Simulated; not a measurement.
**What goes wrong in a band-gap calculation: NaI (Fm-3m)**

How do typical input mistakes show in the output? The test case is NaI (Fm-3m).

Calculated with an electronic-structure code; DFT, PBE, plane waves, PAW.

In doubt: too few empty bands were carried (step 3), so the values of those runs are not to be relied on.

**1. Set-up**

Symmetry: Fm-3m, No. 225, cubic system. Conventional cell: a = 6.473 Å, b = 6.473 Å, c = 6.473 Å, α = 90.00°, β = 90.00°, γ = 90.00°. Nearest to Na lie 6 I at 3.24 Å. Nearest to I lie 6 Na at 3.24 Å. Farther neighbours and most contacts between anions are not listed.

The cell and positions come from the Crystallography Open Database and are kept as given unless a step says otherwise. Spin-orbit coupling is left out unless a step names it. The default PAW set here is soft_2. Its files were made with PBE.

**2. The sound run: PBE bands**

Levels along a band path, at the cheap level, show where the edges lie and whether the meshes to come will hold them.

File input.yaml:

```yaml
crystal:
  lattice:
    - [0.0, 3.2364, 3.2364]
    - [3.2364, 0.0, 3.2364]
    - [3.2364, 3.2364, 0.0]
  atoms:
    - { symbol: Na, position: [0.0, 0.0, 0.0] }
    - { symbol: I, position: [0.5, 0.5, 0.5] }
kpoints:
  mp_grid: { grid: [6, 6, 6] }
  band_path:
    path:
      - [[0.0, 0.0, 0.0], [0.5, 0.0, 0.5], [0.625, 0.25, 0.625]]
      - [[0.375, 0.375, 0.75], [0.0, 0.0, 0.0], [0.5, 0.5, 0.5], [0.5, 0.25, 0.75], [0.5, 0.0, 0.5]]
    npoints: 10
hamiltonian:
  xc: pbe
scf:
  occupations: { method: fermi_dirac, width: 0.02 }
  n_extra_bands: 4
output:
  eigenvalues: true
  write_density: true
  write_potential: true
  elf: true
  volumetric_format: npy
```

Started as:

```console
> dft run input.yaml --threads 3 --pin off --max-ram 92160MiB --backend cuda --events-out ev --progress --plain --runs-dir out --devices 1 --max-vram 13GiB
```

Numbers of over 12 decimals in the logs are rounded to 6 here.

The log of the run:

```text
scf.n_extra_bands = 4 over 13 filled bands (N_el = 26.0): the run solves 17 bands
GPUs: using 1 of 1 available (devices: 1).
Engine: dft, x86_64-unknown-linux-gnu
Pseudopotentials: kind: paw
Pseudopotential: Na, paw, valence charge 9, recommended cutoff 420 eV (normal), Na.paw
Pseudopotential: I, paw, valence charge 17, recommended cutoff 420 eV (normal), I.paw
Functional definition: PBE
  parameter kappa = 0.804
  parameter beta = 0.066725
  exchange = pbe_x(kappa = kappa, mu = beta*pi^2/3)
  correlation = pbe_c(beta = beta)
device memory: the entry about to start is reckoned to put 0.8 GiB on a device that reports 44.4 GiB free (of which the cap on the GPU budget leaves the run 13.0 GiB)
GPU FFT provider: cuFFT
GPU libraries: cuBLAS 13.8.2, cuFFT 12.4.0, cuSOLVER 12.3.4
Crystal: 2 atoms, lattice volume = 67.798 Å³
Basis set: ecut = 420 eV, 1363 PW (Γ)
Bands: 17, of which v1, the nominal top of the filled ones, is band 13 counted from 1 (12 counted from 0)
Symmetry: 48 space group operations
Space group: Fm-3m (ITA 225), of the structure as read, at distance tolerance 4.1e-5 Å
k-points: 16 of 216
Non-local potential: Na, projectors of the file, l = 0: 3, l = 1: 2, l = 2: 1
Non-local potential: I, projectors of the file, l = 0: 2, l = 1: 2, l = 2: 2, l = 3: 2
PAW form: soft (Blöchl's): semilocal exchange-correlation on the pseudo side does not see the compensation charge
PAW one-centre angular grid: Na, 110 points (default); XC on 64 Gauss nodes
PAW one-centre angular grid: I, 590 points (default); XC on 64 Gauss nodes
Initial density: superposition of atomic densities (neutral atoms: chi_scale 0, normalization atom), corrected by the library's trained network
Initial wavefunctions: pseudopotential atomic-orbital guess
GPU buffer pool allocated for 32768 grid points (all kernels)
GPU transforms: local potential and band sums: pruned to the plane-wave sphere, on 30×32×32
Functional: x = pbe(κ = 0.804, μ = 0.219515), c = pbe(β = 0.066725)
SCF iter   1: F=—  HF=-9001.882545 eV  |F-HF|=—  |Δ(HF+E_count)|=         —  Δρ=5.29e-4  dr2=3.99e-4  ethr=1.77e-3  ⟨swp⟩=6.3  Hψ=1478  notcnv=0
preconditioner: auto → none  [insulator: Δε(μ)=3.642 eV  Ē_g=10.593 eV  σ=0.020 eV  W_gap=1.00  n_scr=14 (ndim 8)  ℏωp=12.8 eV  f_vac=0.068  D(μ)=0.00/eV (n_scr^D=0)  ε∞_Penn≈2.4]
SCF iter   2: F=—  HF=-9001.882811 eV  |F-HF|=—  |Δ(HF+E_count)|=   2.66e-4  Δρ=7.78e-4  dr2=9.77e-4  ethr=1.53e-6  ⟨swp⟩=3.1  Hψ=734  notcnv=0
SCF iter   3: F=—  HF=-9001.882604 eV  |F-HF|=—  |Δ(HF+E_count)|=   2.07e-4  Δρ=4.74e-4  dr2=3.61e-4  ethr=1.53e-6  ⟨swp⟩=2.1  Hψ=337  notcnv=0
SCF iter   4: F=—  HF=-9001.882546 eV  |F-HF|=—  |Δ(HF+E_count)|=   5.81e-5  Δρ=1.69e-4  dr2=4.38e-5  ethr=1.39e-6  ⟨swp⟩=2.0  Hψ=333  notcnv=0
SCF iter   5: F=—  HF=-9001.882579 eV  |F-HF|=—  |Δ(HF+E_count)|=   3.33e-5  Δρ=3.21e-5  dr2=1.60e-6  ethr=1.69e-7  ⟨swp⟩=2.6  Hψ=446  notcnv=0
SCF iter   6: F=—  HF=-9001.882578 eV  |F-HF|=—  |Δ(HF+E_count)|=   6.01e-7  Δρ=1.21e-5  dr2=2.06e-7  ethr=6.14e-9  ⟨swp⟩=2.3  Hψ=382  notcnv=0
SCF iter   7: F=-9001.882578 eV  HF=-9001.882578 eV  |F-HF|=5.99e-8  |Δ(HF+E_count)|=   5.19e-8  Δρ=7.06e-6  dr2=7.83e-8  ethr=3.85e-10  ⟨swp⟩=3.2  Hψ=957  notcnv=0
SCF 1 converged in 7 iterations: F = -9001.882578 eV  dr2 = 7.83e-8
[...]
device memory: the entry about to start is reckoned to put 1.2 GiB on a device that reports 44.5 GiB free (of which the cap on the GPU budget leaves the run 13.0 GiB)
NSCF: frozen V_eff on 62 k-points, pencils in batches of 32, up to order 76
SCF converged after 7 iterations
Free energy (F): -9001.882578 eV
Harris-Foulkes:  -9001.882578 eV  (|F-HF|=5.99e-8)
Internal energy: -9001.882578 eV  (E = F + TS)
E sigma→0 (E₀):  -9001.882578 eV
Fermi energy:    4.867444 eV
--- Per-component energies (eV) ---
  E_band       = -614.430601
  E_kinetic    = 309.814989
  E_local      = -3350.242028  (includes V_loc(G=0)·N_el)
  E_nonlocal   = 24.969767
  E_hartree    = 1519.080566
  E_xc         = -167.305979
  E_vxc        = -179.044775  (∫ρ·V_xc dr)
  E_paw        = -5080.349735  (= ΣΔE_a)
  E_vpaw       = -458.074464  (= ΣTr[D̂ρ^β])
  E_aug_tail   = -0.000041  (compensation charges beyond the density's cutoff)
  E_ewald      = -2257.850118
  E_smearing   = -0.000000  (= −TS)
  E_closure    = 0.000000  (closes the sum)
  Σ components = -9001.882578   (vs F -9001.882578, Δ=0.00e0)
--- Band table (eV; the first three rows and the last of 16) ---
  k-point 0: bands = [... 9 lower, -7.9836, 3.0331, 3.0331, 3.0331, 6.6773, 10.9945, 10.9945, 10.9945]
  k-point 1: bands = [... 9 lower, -7.9100, 2.3012, 2.9581, 2.9581, 7.4881, 10.5009, 11.1836, 11.1836]
  k-point 2: bands = [... 9 lower, -7.7541, 1.2739, 2.8181, 2.8181, 8.1409, 10.7585, 10.7585, 11.0380]
  k-point 15: bands = [... 9 lower, -7.5879, 1.3663, 1.9303, 2.1473, 8.3967, 9.5480, 11.6148, 11.6742]
```

The job ended after 3 s (1 × NVIDIA H100 80GB HBM3 (shared by 6 runs) with 3 threads of AMD EPYC 7R13 (Zen 3), shared host; peak memory 0.93 GiB).

Numbers from this step:

```yaml
filled_bands: 13
gap: 3.644 eV
valence_top_at: Γ
conduction_bottom_at: Γ
least_direct_gap: 3.644 eV
```

The gap is direct, at Γ.

**3. Faulty input 1**

input.yaml, the sections that differ from step 2:

```yaml
kpoints:
  mp_grid: { grid: [6, 6, 6] }
  band_path:
    path:
      - [0.0, 0.0, 0.0]
      - [0.5, 0.0, 0.5]
      - [0.625, 0.25, 0.625]
      - [0.375, 0.375, 0.75]
      - [0.5, 0.5, 0.5]
      - [0.5, 0.25, 0.75]
    npoints: 1
scf:
  occupations: { method: fermi_dirac, width: 2.5 }
  n_extra_bands: 12
# crystal, hamiltonian, output: as in step 2
```

The log of the run:

```text
[...]
GPUs: using 1 of 1 available (devices: 1).
[...]
GPU FFT provider: cuFFT
GPU libraries: cuBLAS 13.8.2, cuFFT 12.4.0, cuSOLVER 12.3.4
Crystal: 2 atoms, lattice volume = 67.798 Å³
Basis set: ecut = 420 eV, 1363 PW (Γ)
Bands: 25, of which v1, the nominal top of the filled ones, is band 13 counted from 1 (12 counted from 0)
[... 1 set-up line left out ...]
[...]
k-points: 16 of 216
[...]
GPU buffer pool allocated for 32768 grid points (all kernels)
[...]
SCF iter   1: F=—  HF=-9009.134831 eV  |F-HF|=—  |Δ(HF+E_count)|=         —  Δρ=2.31e-2  dr2=9.87e-1  ethr=1.77e-3  ⟨swp⟩=4.6  Hψ=1746  notcnv=0
[...]
SCF iter   8: F=-9008.855838 eV  HF=-9008.855838 eV  |F-HF|=1.08e-8  |Δ(HF+E_count)|=   4.21e-7  Δρ=6.46e-6  dr2=4.63e-8  ethr=3.85e-10  ⟨swp⟩=4.8  Hψ=1574  notcnv=0
WARN: the bands leave out some 6.633e-3 electrons a cell, over the threshold 1e-3 (by scf.eigensolver.empty_state_threshold): the first level above them, at 18.3038 eV, would hold 8.786e-3 of 2 at k-index 2, k = (0.0000, 0.0000, 0.3333) — raise scf.n_extra_bands (try 58 bands in all)
SCF 1 converged in 8 iterations: F = -9008.855838 eV  dr2 = 4.63e-8
[...]
NSCF: frozen V_eff on 6 k-points
SCF converged after 8 iterations
Free energy (F): -9008.855838 eV
[...]
Internal energy: -8991.275863 eV  (E = F + TS)
E sigma→0 (E₀):  -9000.065850 eV
Entropy (-TS):   -17.579975 eV (-8789.987 meV/atom)
Fermi energy:    4.745547 eV
[...]
--- Band table (eV; the first three rows and the last of 16) ---
  k-point 0: bands = [... 9 lower, -9.1329, 2.1034, 2.1034, 2.1034, 6.2798, 10.6347, 10.6347, 10.6347, ... 8 higher]
  k-point 1: bands = [... 9 lower, -9.0694, 1.4777, 2.0367, 2.0367, 7.0314, 10.0864, 10.8314, 10.8314, ... 8 higher]
  k-point 2: bands = [... 9 lower, -8.9364, 0.5558, 1.9109, 1.9109, 7.7230, 10.4710, 10.4710, 10.5162, ... 8 higher]
  k-point 15: bands = [... 9 lower, -8.7981, 0.6243, 1.1350, 1.3402, 8.1816, 9.0944, 11.0082, 11.3623, ... 8 higher]
```

The job ended after 7.8 s (1 × NVIDIA H100 80GB HBM3 (shared by 6 runs) with 3 threads; peak memory 0.94 GiB; 3 s of CPU time).

It printed:

```
Fermi energy     : 4.746 eV
gap              : 4.176 eV
least direct gap : 4.176 eV
```

Q: What is wrong here?

The run ended normally, though the input holds a fault or crude settings.

The fault: smearing of electronvolts. Such a width moves electrons across the gap and changes the density. The gap by band count reads 4.18 eV against 3.64 eV.

**4. Faulty input 2**

input.yaml, the sections that differ from step 3:

```yaml
kpoints:
  mp_grid: { grid: [3, 3, 3] }
scf:
  occupations: { method: fermi_dirac, width: 0.02 }
  n_extra_bands: 4
output:
  eigenvalues: true
# crystal, hamiltonian: as in step 3
```

The log of the run:

```text
[...]
GPUs: using 1 of 1 available (devices: 1).
[...]
concurrent solve slots: 2 of 3 are kept, ahead of what memory takes: no pass of the eigensolver takes more rounds on 2
[...]
GPU FFT provider: cuFFT
GPU libraries: cuBLAS 13.8.2, cuFFT 12.4.0, cuSOLVER 12.3.4
Crystal: 2 atoms, lattice volume = 67.798 Å³
Basis set: ecut = 420 eV, 1363 PW (Γ)
Bands: 17, of which v1, the nominal top of the filled ones, is band 13 counted from 1 (12 counted from 0)
[... 1 set-up line left out ...]
[...]
k-points: 4 of 27
[...]
GPU buffer pool allocated for 32768 grid points (all kernels)
[...]
SCF iter   1: F=—  HF=-9001.839772 eV  |F-HF|=—  |Δ(HF+E_count)|=         —  Δρ=1.14e-3  dr2=2.28e-3  ethr=1.77e-3  ⟨swp⟩=6.8  Hψ=378  notcnv=0
[...]
SCF iter   7: F=-9001.839540 eV  HF=-9001.839540 eV  |F-HF|=2.23e-8  |Δ(HF+E_count)|=   3.39e-8  Δρ=4.39e-6  dr2=3.17e-8  ethr=3.85e-10  ⟨swp⟩=3.0  Hψ=182  notcnv=0
SCF 1 converged in 7 iterations: F = -9001.839540 eV  dr2 = 3.17e-8
[...]
SCF converged after 7 iterations
Free energy (F): -9001.839540 eV
[...]
Internal energy: -9001.839540 eV  (E = F + TS)
E sigma→0 (E₀):  -9001.839540 eV
Fermi energy:    4.888404 eV
[...]
--- Band table (eV) ---
  k-point 0: bands = [... 9 lower, -7.9486, 3.0610, 3.0610, 3.0610, 6.6939, 11.0082, 11.0082, 11.0082]
  k-point 1: bands = [... 9 lower, -7.7182, 1.2961, 2.8454, 2.8454, 8.1582, 10.7694, 10.7694, 11.0573]
  k-point 2: bands = [... 9 lower, -7.6558, 1.4594, 2.4790, 2.4790, 8.1011, 8.9771, 11.2897, 13.0765]
  k-point 3: bands = [... 9 lower, -7.5710, 1.4931, 1.6125, 2.5578, 8.6223, 10.1764, 11.2414, 11.7818]
```

Run time: 2.6 s. Hardware: 1 × NVIDIA H100 80GB HBM3 (shared by 6 runs) with 3 threads; peak memory 0.87 GiB.

It printed:

```
Fermi energy     : 4.888 eV
gap              : 3.633 eV
least direct gap : 3.633 eV
```

Q: What is wrong here?

The run ended normally, though the input holds a fault or crude settings.

The fault: gap read off a coarse mesh, no band path. The gap is then the least over a few points, which may miss the edges; the density is rough too. The gap by band count reads 3.63 eV against 3.64 eV.

**5. Faulty input 3**

input.yaml, the sections that differ from step 4:

```yaml
kpoints:
  mp_grid: { grid: [6, 6, 6] }
scf:
  occupations: { method: fixed }
  n_extra_bands: 4
basis:
  ENCUT: 500
# crystal, hamiltonian, output: as in step 4
```

The log of the run:

```text
Error: YAML parse error: error: line 19 column 3: unknown field `ENCUT`, expected one of ecutwfc, ecutrho_ratio, smooth_cutoff_half_width, xc_grid, low_memory, fft_grid_basis, precision, gaussian, splines
  --> <input>:19:3
   |
17 |   eigenvalues: true
18 | basis:
19 |   ENCUT: 500
   |   ^ unknown field `ENCUT`, expected one of ecutwfc, ecutrho_ratio, smooth_cutoff_half_width, xc_grid, low_memory, fft_grid_basis, precision, gaussian, splines
20 | checkpoint: { write: ck, compress: false, write_wavefunctions: fals…
   |
```

It took 0.04 s on 3 threads; peak memory 0.028 GiB.

Q: What is wrong here?

The run ended with an error.

The program's message: “Error: YAML parse error: error: line 19 column 3: unknown field `ENCUT`, expected one of ecutwfc, ecutrho_ratio, smooth_cutoff_half_width, xc_grid, low_memory, fft_grid_basis, precision, gaussian, spl …”

The fault: a key or word of another program. The word belongs to another program; here the wavefunction cutoff is basis.ecutwfc, the mesh kpoints.mp_grid and the screened hybrid hse06.

**6. Faulty input 4**

input.yaml, the sections that differ from step 5:

```yaml
kpoints:
  mp_grid: { grid: [1, 1, 1] }
scf:
  occupations: { method: fermi_dirac, width: 0.02 }
  n_extra_bands: 4
# crystal, hamiltonian, output: as in step 5
# basis: removed
```

The log of the run:

```text
[...]
GPUs: using 1 of 1 available (devices: 1).
[...]
GPU FFT provider: cuFFT
GPU libraries: cuBLAS 13.8.2, cuFFT 12.4.0, cuSOLVER 12.3.4
Crystal: 2 atoms, lattice volume = 67.798 Å³
Basis set: ecut = 420 eV, 1363 PW (Γ)
Bands: 17, of which v1, the nominal top of the filled ones, is band 13 counted from 1 (12 counted from 0)
[... 1 set-up line left out ...]
[...]
k-points: 1
[...]
GPU buffer pool allocated for 32768 grid points (all kernels)
[...]
SCF iter   1: F=—  HF=-8996.784694 eV  |F-HF|=—  |Δ(HF+E_count)|=         —  Δρ=2.54e-2  dr2=1.11e0  ethr=1.77e-3  ⟨swp⟩=6.0  Hψ=92  notcnv=0
[...]
SCF iter   7: F=-8996.502772 eV  HF=-8996.502772 eV  |F-HF|=3.53e-9  |Δ(HF+E_count)|=   6.73e-9  Δρ=2.81e-6  dr2=2.48e-9  ethr=2.23e-10  ⟨swp⟩=2.0  Hψ=44  notcnv=0
SCF 1 converged in 7 iterations: F = -8996.502772 eV  dr2 = 2.48e-9
[...]
SCF converged after 7 iterations
Free energy (F): -8996.502772 eV
[...]
Internal energy: -8996.502772 eV  (E = F + TS)
E sigma→0 (E₀):  -8996.502772 eV
Fermi energy:    5.640314 eV
[...]
--- Band table (eV) ---
  k-point 0: bands = [... 9 lower, -6.6703, 4.0946, 4.0946, 4.0946, 7.1641, 11.4855, 11.4855, 11.4855]
```

It took 4 s on 1 × NVIDIA H100 80GB HBM3 (shared by 6 runs) with 3 threads; peak memory 0.82 GiB; 2.6 s of CPU time.

It printed:

| Item | Value |
| --- | --- |
| Fermi energy | 5.640 eV |
| gap | 3.069 eV |
| least direct gap | 3.069 eV |

Question: What is the fault?

The run ended normally, though the input holds a fault or crude settings.

The fault: gap read at the zone centre alone. One k point gives a poor density, and only the levels at Γ. The gap by band count reads 3.07 eV against 3.64 eV.

**7. Outcome**

- sound run: gap 3.64 eV
- smearing of electronvolts: converged, gap 4.18 eV
- gap read off a coarse mesh, no band path: converged, gap 3.63 eV
- a key or word of another program: refused
- gap read at the zone centre alone: converged, gap 3.07 eV

In words: 3 of the 4 faulty inputs ran to the end and printed a gap: a normal exit is no proof of a sound input, and warnings, forces and pressure in the log are worth a look. One did no harm to the gap here: gap read off a coarse mesh, no band path.

[Paths, hosts, dates, memory and timing lines, banners, echoed tables and standing remarks are left out of the program output.]

[Logs are printed without paths, hosts, clocks, repeated set-up lines and the standing remarks that a program may print on its own settings, such as how far it seeks lower states.]

[Runs of the session that timed out or met a known fault of the program may be left out.]

[Cells called generated may have been cut or substituted from an entry of the Crystallography Open Database or the Materials Project.]

[Hosts, paths, dates, database ids (printed as entryN), source tags and the programs' standing remarks are cut or masked in the printed files.]
